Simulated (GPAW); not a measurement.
# Monolayer TaSeS: surface electronic structure, part 5 of 8

Aim: the bands that angle-resolved photoemission would see on monolayer TaSeS, and the vacuum level. Spin–orbit coupling is left out of the bands unless a step names it.

GPAW 26.7.0; DFT, PBEsol, PAW datasets of GPAW, plane waves, scalar-relativistic.

So far, work function, upper face (eV): step 3 (relaxation) 5.05; step 4 (layer-resolved bands, DOS and potential) 5.05.

**5. Core levels by total-energy differences**

System of this step: TaSeS. The cell holds 12 atoms: 4 S, 4 Ta and 4 Se. Cell: a = 6.867 Å, b = 6.867 Å, c = 18.210 Å, α = 90.0°, β = 90.0°, γ = 120.0°. It derives from TaSeS. How the cell was made: sheets cut from a layered crystal; 1 sheet. Regions: L1, 4 atoms (4 S); L2, 4 atoms (4 Ta); L3, 4 atoms (4 Se). Vacuum lies along c.

One site of each element is chosen, so the run gives levels and no shifts between sites. Each chosen atom gets a core hole in a self-consistent pass of its own, in a cell repeated 2×2×1 to part the hole from its images.

File run.py:

```python
import json
import numpy as np
from ase import Atoms
from ase.parallel import paropen
from gpaw import GPAW, PW, FermiDirac, Mixer, MixerDif, setup_paths

setup_paths.insert(0, '.')
atoms = Atoms(['S', 'S', 'S', 'S', 'Ta', 'Ta', 'Ta', 'Ta', 'Se', 'Se', 'Se', 'Se'],
              cell=[[6.866656, 0.0, 0.0], [-3.433328, 5.946698, 0.0], [0.0, 0.0, 18.210132]],
              scaled_positions=[[0.166667, 0.333333, 0.58621], [0.166667, 0.833333, 0.58621], [0.666667, 0.333333, 0.58621], [0.666667, 0.833333, 0.58621], [0.0, 0.0, 0.505586], [0.0, 0.5, 0.505586], [0.5, 0.0, 0.505586], [0.5, 0.5, 0.505586], [0.333333, 0.166667, 0.413793], [0.333333, 0.666667, 0.413793], [0.833333, 0.166667, 0.413793], [0.833333, 0.666667, 0.413793]],
              pbc=(True, True, False),
              magmoms=[0.0, 0.0, 0.0, 0.0, -0.6, -0.6, -0.6, -0.6, 0.0, 0.0, 0.0, 0.0])
params = dict(mode=PW(420),
              xc='PBEsol',
              kpts={'size': (6, 6, 1), 'gamma': True},
              occupations=FermiDirac(0.05),
              nbands=-8,
              maxiter=200,
              txt='gs.txt',
              mixer=MixerDif(0.05, 8, 80),
              poissonsolver={'dipolelayer': 'xy'})
atoms.calc = calc = GPAW(**params)
atoms.get_potential_energy()
ef = calc.get_fermi_level()
nk, ns = len(calc.get_ibz_k_points()), calc.get_number_of_spins()
out = dict(free=atoms.get_potential_energy(force_consistent=True), ef=ef, nel=calc.get_number_of_electrons(), cell=atoms.cell[:], frac=atoms.get_scaled_positions(wrap=False),
           eig=[[calc.get_eigenvalues(k, s) for k in range(nk)] for s in range(ns)], forces=atoms.get_forces(apply_constraint=False), moments=atoms.get_magnetic_moments())
out['v'] = calc.get_electrostatic_potential().mean(axis=(0, 1))
out['site_potential'] = calc.get_atomic_electrostatic_potentials()
e0 = out['free'] + calc.get_reference_energy()
out['levels'] = {}
for i in [0, 4, 8]:
    hole = atoms.copy()
    hole.calc = GPAW(**{**params, 'charge': -1, 'txt': f'hole{i}.txt', 'setups': {**params.get('setups', {}), i: 'hole' + params.get('setups', {}).get(atoms[i].symbol, '')}})
    out['levels'][i] = hole.get_potential_energy(force_consistent=True) + hole.calc.get_reference_energy() - e0
    with paropen('out.json', 'w') as f:
        json.dump(out, f, default=lambda a: a.tolist())
```

Command:

```bash
$ gpaw-setup -f PBEsol S > setup.log
$ gpaw-setup -f PBEsol Ta > setup.log
$ gpaw-setup -f PBEsol Se > setup.log
$ gpaw-setup -f PBEsol --core-hole=3d,1.0 --name=hole Se > setup.log
$ gpaw-setup -f PBEsol --core-hole=4f,1.0 --name=hole Ta > setup.log
$ gpaw-setup -f PBEsol --core-hole=2p,1.0 --name=hole S > setup.log
$ OMP_NUM_THREADS=1 mpirun -n 4 gpaw python run.py > run.log
```

Numbers of over 12 decimals in the logs are rounded to 6 here.

What it wrote:

```text
__  _  _
 | _ |_)|_||  |
 |__||  | ||/\| - 26.7.0

units:  Angstrom and eV
cores:  4
OpenMP: True

Versions:

Paths:

Git-hashes:

OMP_NUM_THREADS: 1

Environment variables:
  GPAW_CPUPY:          False
  GPAW_DEBUG:          False
  GPAW_MPI_BACKEND:    cgpaw
  GPAW_MPI_OPTIONS:    None
  GPAW_NO_C_EXTENSION: False
  GPAW_NO_GPU_MPI:     False
  GPAW_TRACE:          False
  GPAW_USE_GPUS:       False

Input parameters:
  mode=PW(ecut=420.0),
  kpts=MonkhorstPack(size=(6, 6, 1), gamma=True),
  maxiter=200,
  mixer=Pulay(name='pulay', nmaxold=8, beta=0.05, weight=80, sigma=0.015, g_ss=None),
  nbands=-8,
  occupations=Occupations(name='fermi-dirac', width=0.05, fixmagmom=False),
  poissonsolver=PoissonSolver(dipolelayer='xy'),
  xc=XC(name='PBEsol')

Diagonalizing LCAO Hamiltonian
Converting LCAO to pw mode

           S       S

             S       S
         Ta       Ta
              Se       Se
            Ta      Ta
                 Se      Se

Atoms  # Å, Bohr magnetons
|    | symbol |         x |        y |         z |    initial magnetic moments |
|----|--------|-----------|----------|-----------|-----------------------------|
|  0 |      S |  0.000003 | 1.982231 | 10.674961 | ( 0.0000,  0.0000,  0.0000) |
|  1 |      S | -1.716661 | 4.955580 | 10.674961 | ( 0.0000,  0.0000,  0.0000) |
|  2 |      S |  3.433331 | 1.982231 | 10.674961 | ( 0.0000,  0.0000,  0.0000) |
|  3 |      S |  1.716667 | 4.955580 | 10.674961 | ( 0.0000,  0.0000,  0.0000) |
|  4 |     Ta |  0.000000 | 0.000000 |  9.206788 | ( 0.0000,  0.0000, -0.6000) |
|  5 |     Ta | -1.716664 | 2.973349 |  9.206788 | ( 0.0000,  0.0000, -0.6000) |
|  6 |     Ta |  3.433328 | 0.000000 |  9.206788 | ( 0.0000,  0.0000, -0.6000) |
|  7 |     Ta |  1.716664 | 2.973349 |  9.206788 | ( 0.0000,  0.0000, -0.6000) |
|  8 |     Se |  1.716661 | 0.991118 |  7.535225 | ( 0.0000,  0.0000,  0.0000) |
|  9 |     Se | -0.000003 | 3.964467 |  7.535225 | ( 0.0000,  0.0000,  0.0000) |
| 10 |     Se |  5.149989 | 0.991118 |  7.535225 | ( 0.0000,  0.0000,  0.0000) |
| 11 |     Se |  3.433325 | 3.964467 |  7.535225 | ( 0.0000,  0.0000,  0.0000) |

Unit cell  # Å
| periodic |         x |        y |         z |   lengths |     angles |
|----------|-----------|----------|-----------|-----------|------------|
|      yes |  6.866656 | 0.000000 |  0.000000 |  6.866656 |  90.000000 |
|      yes | -3.433328 | 5.946698 |  0.000000 |  6.866656 |  90.000000 |
|       no |  0.000000 | 0.000000 | 18.210132 | 18.210132 | 120.000002 |

Number of symmetries: 1
Symmetry operations  # r_c * U_cc + t_c -> r_c
|   | kind |            matrix            |
|---|------|------------------------------|
| 0 |  E   |  1, 0, 0,  0, 1, 0,  0, 0, 1 |

BZ-sampling:
  Number of BZ points: 36
  Number of IBZ points: 20

  Monkhorst-Pack size: [6, 6, 1]
  Monkhorst-Pack shift: [0.083333, 0.083333, 0.0]

K-points  # in reciprocal-cell coordinates
|     |                                coordinates |     weight |
|-----|--------------------------------------------|------------|
|   0 | (  0.00000000,   0.00000000,   0.00000000) | 0.02777778 |
|   1 | (  0.00000000,   0.16666667,   0.00000000) | 0.05555556 |
|   2 | (  0.00000000,   0.33333333,   0.00000000) | 0.05555556 |
|   3 | (  0.00000000,   0.50000000,   0.00000000) | 0.02777778 |
|   4 | (  0.16666667,  -0.33333333,   0.00000000) | 0.05555556 |
|   5 | (  0.16666667,  -0.16666667,   0.00000000) | 0.05555556 |
|   6 | (  0.16666667,   0.00000000,   0.00000000) | 0.05555556 |
|   7 | (  0.16666667,   0.16666667,   0.00000000) | 0.05555556 |
|   8 | (  0.16666667,   0.33333333,   0.00000000) | 0.05555556 |
|   9 | (  0.16666667,   0.50000000,   0.00000000) | 0.05555556 |
| ... |                                            |            |
|  19 | (  0.50000000,   0.50000000,   0.00000000) | 0.02777778 |

Plane wave coefficients: 14569
Cutoff: 420.0 eV

Spin-components: 2 (collinear spins)
Bands:           59
Projectors:      64
Spin-degeneracy: 1
Datatype:        complex128

  Storage: CPU
  Wave functions: 550_125_440 bytes (137_531_360 per core)
  Projectors: 172_496_960 bytes (43_124_240 per core)

Parallelization:
  kpt:    4
  domain: 1
  band:   1

Density:
  Valence electrons: 100.0
  Components: 2
  Grid points: [35 35 90]
  Charge: 0.0  # |e|

Potential:
  Grid points: [35 35 90]

species:
  S:
    name:    Sulfur
    Z:       16.0
    valence: 6
    core:    10
    charge:  0.0  # [|e|]
    compensation charges:
      type: gauss
      rc: 0.24  # [Å]
      lmax: 2
    cutoffs:
      filter: 1.77  # [Å]
      core: 1.66  # [Å]
    projectors
    | kind |    occ | energy [eV] | rcut [Å] |
    |------|--------|-------------|----------|
    |   3s |  2.000 |     -17.192 |    0.974 |
    |   3p |  4.000 |      -6.978 |    0.979 |
    |    s |        |      10.020 |    0.974 |
    |    p |        |      20.234 |    0.979 |
    |    d |        |       0.000 |    0.900 |

    Using partial waves for S as LCAO basis

  Ta:
    name:    Tantalum
    Z:       73.0
    valence: 13
    core:    60
    charge:  0.0  # [|e|]
    compensation charges:
      type: gauss
      rc: 0.42  # [Å]
      lmax: 2
    cutoffs:
      filter: 2.36  # [Å]
      core: 3.45  # [Å]
    projectors
    | kind |    occ | energy [eV] | rcut [Å] |
    |------|--------|-------------|----------|
    |   5s |  2.000 |     -72.818 |    1.365 |
    |   6s |  2.000 |      -5.457 |    1.365 |
    |   5p |  6.000 |     -39.444 |    1.349 |
    |   6p |  0.000 |      -1.369 |    1.349 |
    |   5d |  3.000 |      -3.632 |    1.307 |
    |    d |        |      23.579 |    1.307 |

    Using partial waves for Ta as LCAO basis

  Se:
    name:    Selenium
    Z:       34.0
    valence: 6
    core:    28
    charge:  0.0  # [|e|]
    compensation charges:
      type: gauss
      rc: 0.27  # [Å]
      lmax: 2
    cutoffs:
      filter: 1.77  # [Å]
      core: 2.67  # [Å]
    projectors
    | kind |    occ | energy [eV] | rcut [Å] |
    |------|--------|-------------|----------|
    |   4s |  2.000 |     -17.281 |    0.847 |
    |   4p |  4.000 |      -6.511 |    1.005 |
    |    s |        |       9.930 |    0.847 |
    |    p |        |      20.700 |    1.005 |
    |    d |        |       0.000 |    0.847 |

    Using partial waves for Se as LCAO basis

Reference energy: -2003778.684975  # eV

eigensolver:
  PPCG
  Converge bands: occupied
  niter=2

density mixing:
  Pulay-Mixer
  Linear mixing parameters: 0.05
  Old densities: 8
  Fourier metric: weight=80, sigma=0.015

occupation numbers:
  Fermi-Dirac:
    width: 0.0500  # eV

<gpaw.new.pw.poisson.DipoleLayerPWPoissonSolver object at 0x5d63ab0d5bb0>
xc functional:
  name: PBEsol with 2 nearest neighbor stencil

Initialization done in: 7.159 s

convergence criteria:
- Maximum [total energy] change in last 3 cyles: 0.0005 eV / valence electron
- Maximum integral of absolute [dens]ity change: 0.0001 electrons / valence electron
- Maximum integral of absolute [eigenst]ate change: 4e-08 eV^2 / valence electron
maximum number of iterations: 200

SCF iterations
|iter     |     time |      energy | eigst |  dens |  magmom |
|---------|----------|-------------|-------|-------|---------|
|iter:   1|       0s |  -87.570308 | +0.23 |       |  -2.3957|
|iter:   2|      20s |  -87.410411 | -1.09 | -1.05 |  -2.3122|
|iter:   3|      41s |  -86.492158 | -1.11 | -1.10 |  -1.9858|
|iter:   4|      61s |  -86.254201 | -1.67 | -1.25 |  -1.7113|
|iter:   5|      81s |  -86.149282 | -2.00 | -1.37 |  -1.3957|
|iter:   6|     101s |  -86.169828 | -2.22 | -1.53 |  -1.0357|
|iter:   7|     122s |  -86.163530c| -2.75 | -1.72 |  -0.9556|
|iter:   8|     142s |  -86.172637c| -2.77 | -1.79 |  -0.5293|
|iter:   9|     162s |  -86.166561c| -3.29 | -2.20 |  -0.5100|
|iter:  10|     183s |  -86.170268c| -3.75 | -2.33 |  -0.3769|
|iter:  11|     203s |  -86.170633c| -4.09 | -2.38 |  -0.3111|
|iter:  12|     223s |  -86.171019c| -4.84 | -2.63 |  -0.2891|
|iter:  13|     243s |  -86.171846c| -5.15 | -2.68 |  -0.2352|
|iter:  14|     264s |  -86.172229c| -5.43 | -2.78 |  -0.2070|
|iter:  15|     284s |  -86.173165c| -4.81 | -2.85 |  -0.1072|
|iter:  16|     304s |  -86.173122c| -5.98 | -3.09 |  -0.1131|
|iter:  17|     324s |  -86.173211c| -6.21 | -3.08 |  -0.1000|
|iter:  18|     344s |  -86.173312c| -6.09 | -3.14 |  -0.0850|
|iter:  19|     364s |  -86.173446c| -5.70 | -3.21 |  -0.0532|
|iter:  20|     384s |  -86.173443c| -6.86 | -3.39 |  -0.0547|
|iter:  21|     404s |  -86.173527c| -5.70 | -3.38 |  -0.0200|
|iter:  22|     424s |  -86.173526c| -6.50 | -3.78 |  -0.0160|
|iter:  23|     444s |  -86.173528c| -7.31 | -3.88 |  -0.0132|
|iter:  24|     464s |  -86.173534c| -6.60 | -3.94 |  -0.0022|
|iter:  25|     484s |  -86.173534c| -7.34 | -4.38c|  +0.0001|
|iter:  26|     494s |  -86.173535c| -7.93c| -4.47c|  -0.0006|

Converged in 26 steps
SCF loop duration: 513.065 s (19.733 s/step)
Energy contributions relative to reference atoms: (reference = -2003778.684975)

Energy contributions:
  Kinetic:          73.517369
  Coulomb:         -81.463528
  Zero:             -1.078169
  External:          0.000000
  Xc:              -77.121842
  Entropy:          -0.054728
  Spinorbit:         0.000000
  ----------------------------
  Free energy:     -86.200899
  Extrapolated:    -86.173535

dipole moment: (-22.620727, -43.946450, -0.084263)  # |e|*Ang

Total magnetic moment: (0.000000, 0.000000, -0.000593)

Local magnetic moments
|        x |        y |         z |
|----------|----------|-----------|
| 0.000000 | 0.000000 | -0.000042 |  # S    0
| 0.000000 | 0.000000 | -0.000042 |  # S    1
| 0.000000 | 0.000000 | -0.000042 |  # S    2
| 0.000000 | 0.000000 | -0.000042 |  # S    3
| 0.000000 | 0.000000 |  0.000017 |  # Ta   4
| 0.000000 | 0.000000 |  0.000009 |  # Ta   5
| 0.000000 | 0.000000 |  0.000009 |  # Ta   6
| 0.000000 | 0.000000 |  0.000008 |  # Ta   7
| 0.000000 | 0.000000 | -0.000005 |  # Se   8
| 0.000000 | 0.000000 | -0.000006 |  # Se   9
| 0.000000 | 0.000000 | -0.000005 |  # Se  10
| 0.000000 | 0.000000 | -0.000005 |  # Se  11

Fermi level: -0.634
Eigenvalues  # (at kpt = [0.000, 0.000, 0.000])
| band index |      eig [eV] | occ [0-1] |      eig [eV] | occ [0-1] |
|------------|---------------|-----------|---------------|-----------|
|          0 |       -69.311 |     1.000 |       -69.311 |     1.000 |
|        ... |               |           |               |           |
|         43 |        -2.377 |     1.000 |        -2.377 |     1.000 |
|         44 |        -2.377 |     1.000 |        -2.377 |     1.000 |
|         45 |        -2.377 |     1.000 |        -2.377 |     1.000 |
|         46 |        -1.697 |     1.000 |        -1.698 |     1.000 |
|         47 |        -1.697 |     1.000 |        -1.698 |     1.000 |
|         48 |        -1.697 |     1.000 |        -1.698 |     1.000 |
|         49 |        -1.019 |     1.000 |        -1.019 |     1.000 |
|         50 |        -1.019 |     1.000 |        -1.019 |     1.000 |
|         51 |        -0.581 |     0.256 |        -0.581 |     0.256 |
|         52 |        -0.581 |     0.255 |        -0.581 |     0.256 |
|         53 |        -0.278 |     0.001 |        -0.278 |     0.001 |
|         54 |         1.559 |     0.000 |         1.559 |     0.000 |
|         55 |         1.559 |     0.000 |         1.559 |     0.000 |
|         56 |         1.559 |     0.000 |         1.559 |     0.000 |
|         57 |         2.047 |     0.000 |         2.047 |     0.000 |
|         58 |         2.047 |     0.000 |         2.047 |     0.000 |

No gap
No difference between direct/indirect transitions
vacuum-level: 4.231  # V
Workfunctions: 5.052, 4.678 eV (top, bottom)

Forces  # eV/Ang
|        x |        y |        z |
|----------|----------|----------|
| -0.00002 |  0.00011 | -0.00325 |  # S    0
|  0.00005 | -0.00003 | -0.00328 |  # S    1
| -0.00003 |  0.00002 | -0.00317 |  # S    2
| -0.00010 | -0.00004 | -0.00325 |  # S    3
|  0.00002 | -0.00001 |  0.00336 |  # Ta   4
|  0.00009 |  0.00007 |  0.00337 |  # Ta   5
| -0.00001 | -0.00011 |  0.00337 |  # Ta   6
| -0.00008 |  0.00005 |  0.00337 |  # Ta   7
|  0.00000 | -0.00003 |  0.00065 |  # Se   8
|  0.00002 | -0.00002 |  0.00072 |  # Se   9
|  0.00004 | -0.00003 |  0.00064 |  # Se  10
|  0.00002 |  0.00001 |  0.00065 |  # Se  11

Force computation time: 2.423  # s

timing:  # [seconds]
  Total:  2539.433  # ━━━━━━━━━━━━━━━━━━━━━━━━━━━━━━━━━━━━━━━━━━━━━━━━━━━━━━━
  Init:      6.739  #
  SCF:     513.065  # ━━━━━━━━━━━
  Forces:    2.423  #

Max RSS: 1300.902  # MiB
```

It took 42 min on 4 MPI ranks of Arm Neoverse V1, shared host; 2.8 h of CPU time.

This step gave:

```yaml
free_energy: -86.2009 eV
fermi_energy: -0.6345 eV
```

Each level is the free energy with the hole less that without it. The electron goes to the Fermi level, so the difference is a binding energy from E_F. The hole's nearest image is 6.9 Å away.

```
atom   region  shell  level (eV)  shift (eV)  j lines (eV)  doubts
  S1  layer 1     2p      161.57           -             -       -
 Ta5  layer 2     4f       24.39           -             -       -
 Se9  layer 3     3d       53.90           -             -       -
```

Levels of p, d and f shells are means over their two j lines, weighted by degeneracy; the splitting comes from the atom's own solve. 

(Continued in part 6 of 8.)

[Logs are printed without paths, hosts, clocks, repeated set-up lines and the standing remarks that a program may print on its own settings, such as how far it seeks lower states.]

[Hosts, paths, dates, database ids (printed as entryN), source tags and the programs' standing remarks are cut or masked in the printed files.]

[Maps of the electrostatic potential energy from the unnamed code leave out the sawtooth potential of an applied field or a dipole correction, so their vacuum need not be flat; work functions include it.]
